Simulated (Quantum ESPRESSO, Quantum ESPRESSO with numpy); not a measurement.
Computed results, one entry a study.

```cif
data_ceo2
_symmetry_space_group_name_H-M 'Fm-3m'
_symmetry_Int_Tables_number 225
_cell_length_a 5.4689
_cell_length_b 5.4689
_cell_length_c 5.4689
_cell_angle_alpha 90.000
_cell_angle_beta 90.000
_cell_angle_gamma 90.000
_cell_volume 163.57
loop_
_atom_site_label
_atom_site_type_symbol
_atom_site_symmetry_multiplicity
_atom_site_Wyckoff_symbol
_atom_site_fract_x
_atom_site_fract_y
_atom_site_fract_z
_atom_site_occupancy
Ce1 Ce 4 a 0.00000 0.00000 0.00000 1
O1 O 8 c 0.25000 0.75000 0.75000 1
_calc_subject 'CeO2: band edges, effective masses and transport'
_calc_method 'DFT PBE, scalar-relativistic, plane waves, SSSP efficiency pseudopotentials'
_calc_program 'Quantum ESPRESSO 7.5 and Quantum ESPRESSO with numpy post-processing'
_calc_settings_of_one_run 'cutoff 60 Ry, 8×8×8 k-mesh, fixed occupations, SCF threshold 1.00e-11 Ry'
_calc_cost '8 runs, 7 min in all on 4 MPI ranks of Intel Xeon Platinum 8488C (Sapphire Rapids), shared host (the runs of this entry)'
_calc_notes 'Semilocal functionals usually give gaps that are too small, and light masses that are too light along with them. Spin–orbit coupling is left out, which can shift and split bands of the heavier elements. The run has no spin, although the cell holds d or f elements that can carry moments.'
_calc_gap '1.847 eV, indirect'
_calc_valence_band_maximum 'Γ–K at 0.71'
_calc_conduction_band_minimum 'L'
_calc_electron_masses_m '1.46, 11.6, 11.6'
_calc_electron_valleys '4'
_calc_hole_masses_m '1.1, 1.43, 2.09'
_calc_hole_valleys '12'
_calc_seebeck_coefficient_at_300_k_n_type_1e19_cm_minus3_x_y_z '-685, -685, -685 µV/K'
_calc_seebeck_coefficient_at_300_k_p_type_1e19_cm_minus3_x_y_z '570, 570, 570 µV/K'
```

[Launcher and loader lines and one remark on files are left out of these logs.]

[Logs are printed without paths, hosts, clocks, repeated set-up lines and the standing remarks that a program may print on its own settings, such as how far it seeks lower states.]

[Hosts, paths, dates, database ids (printed as entryN), source tags and the programs' standing remarks are cut or masked in the printed files.]
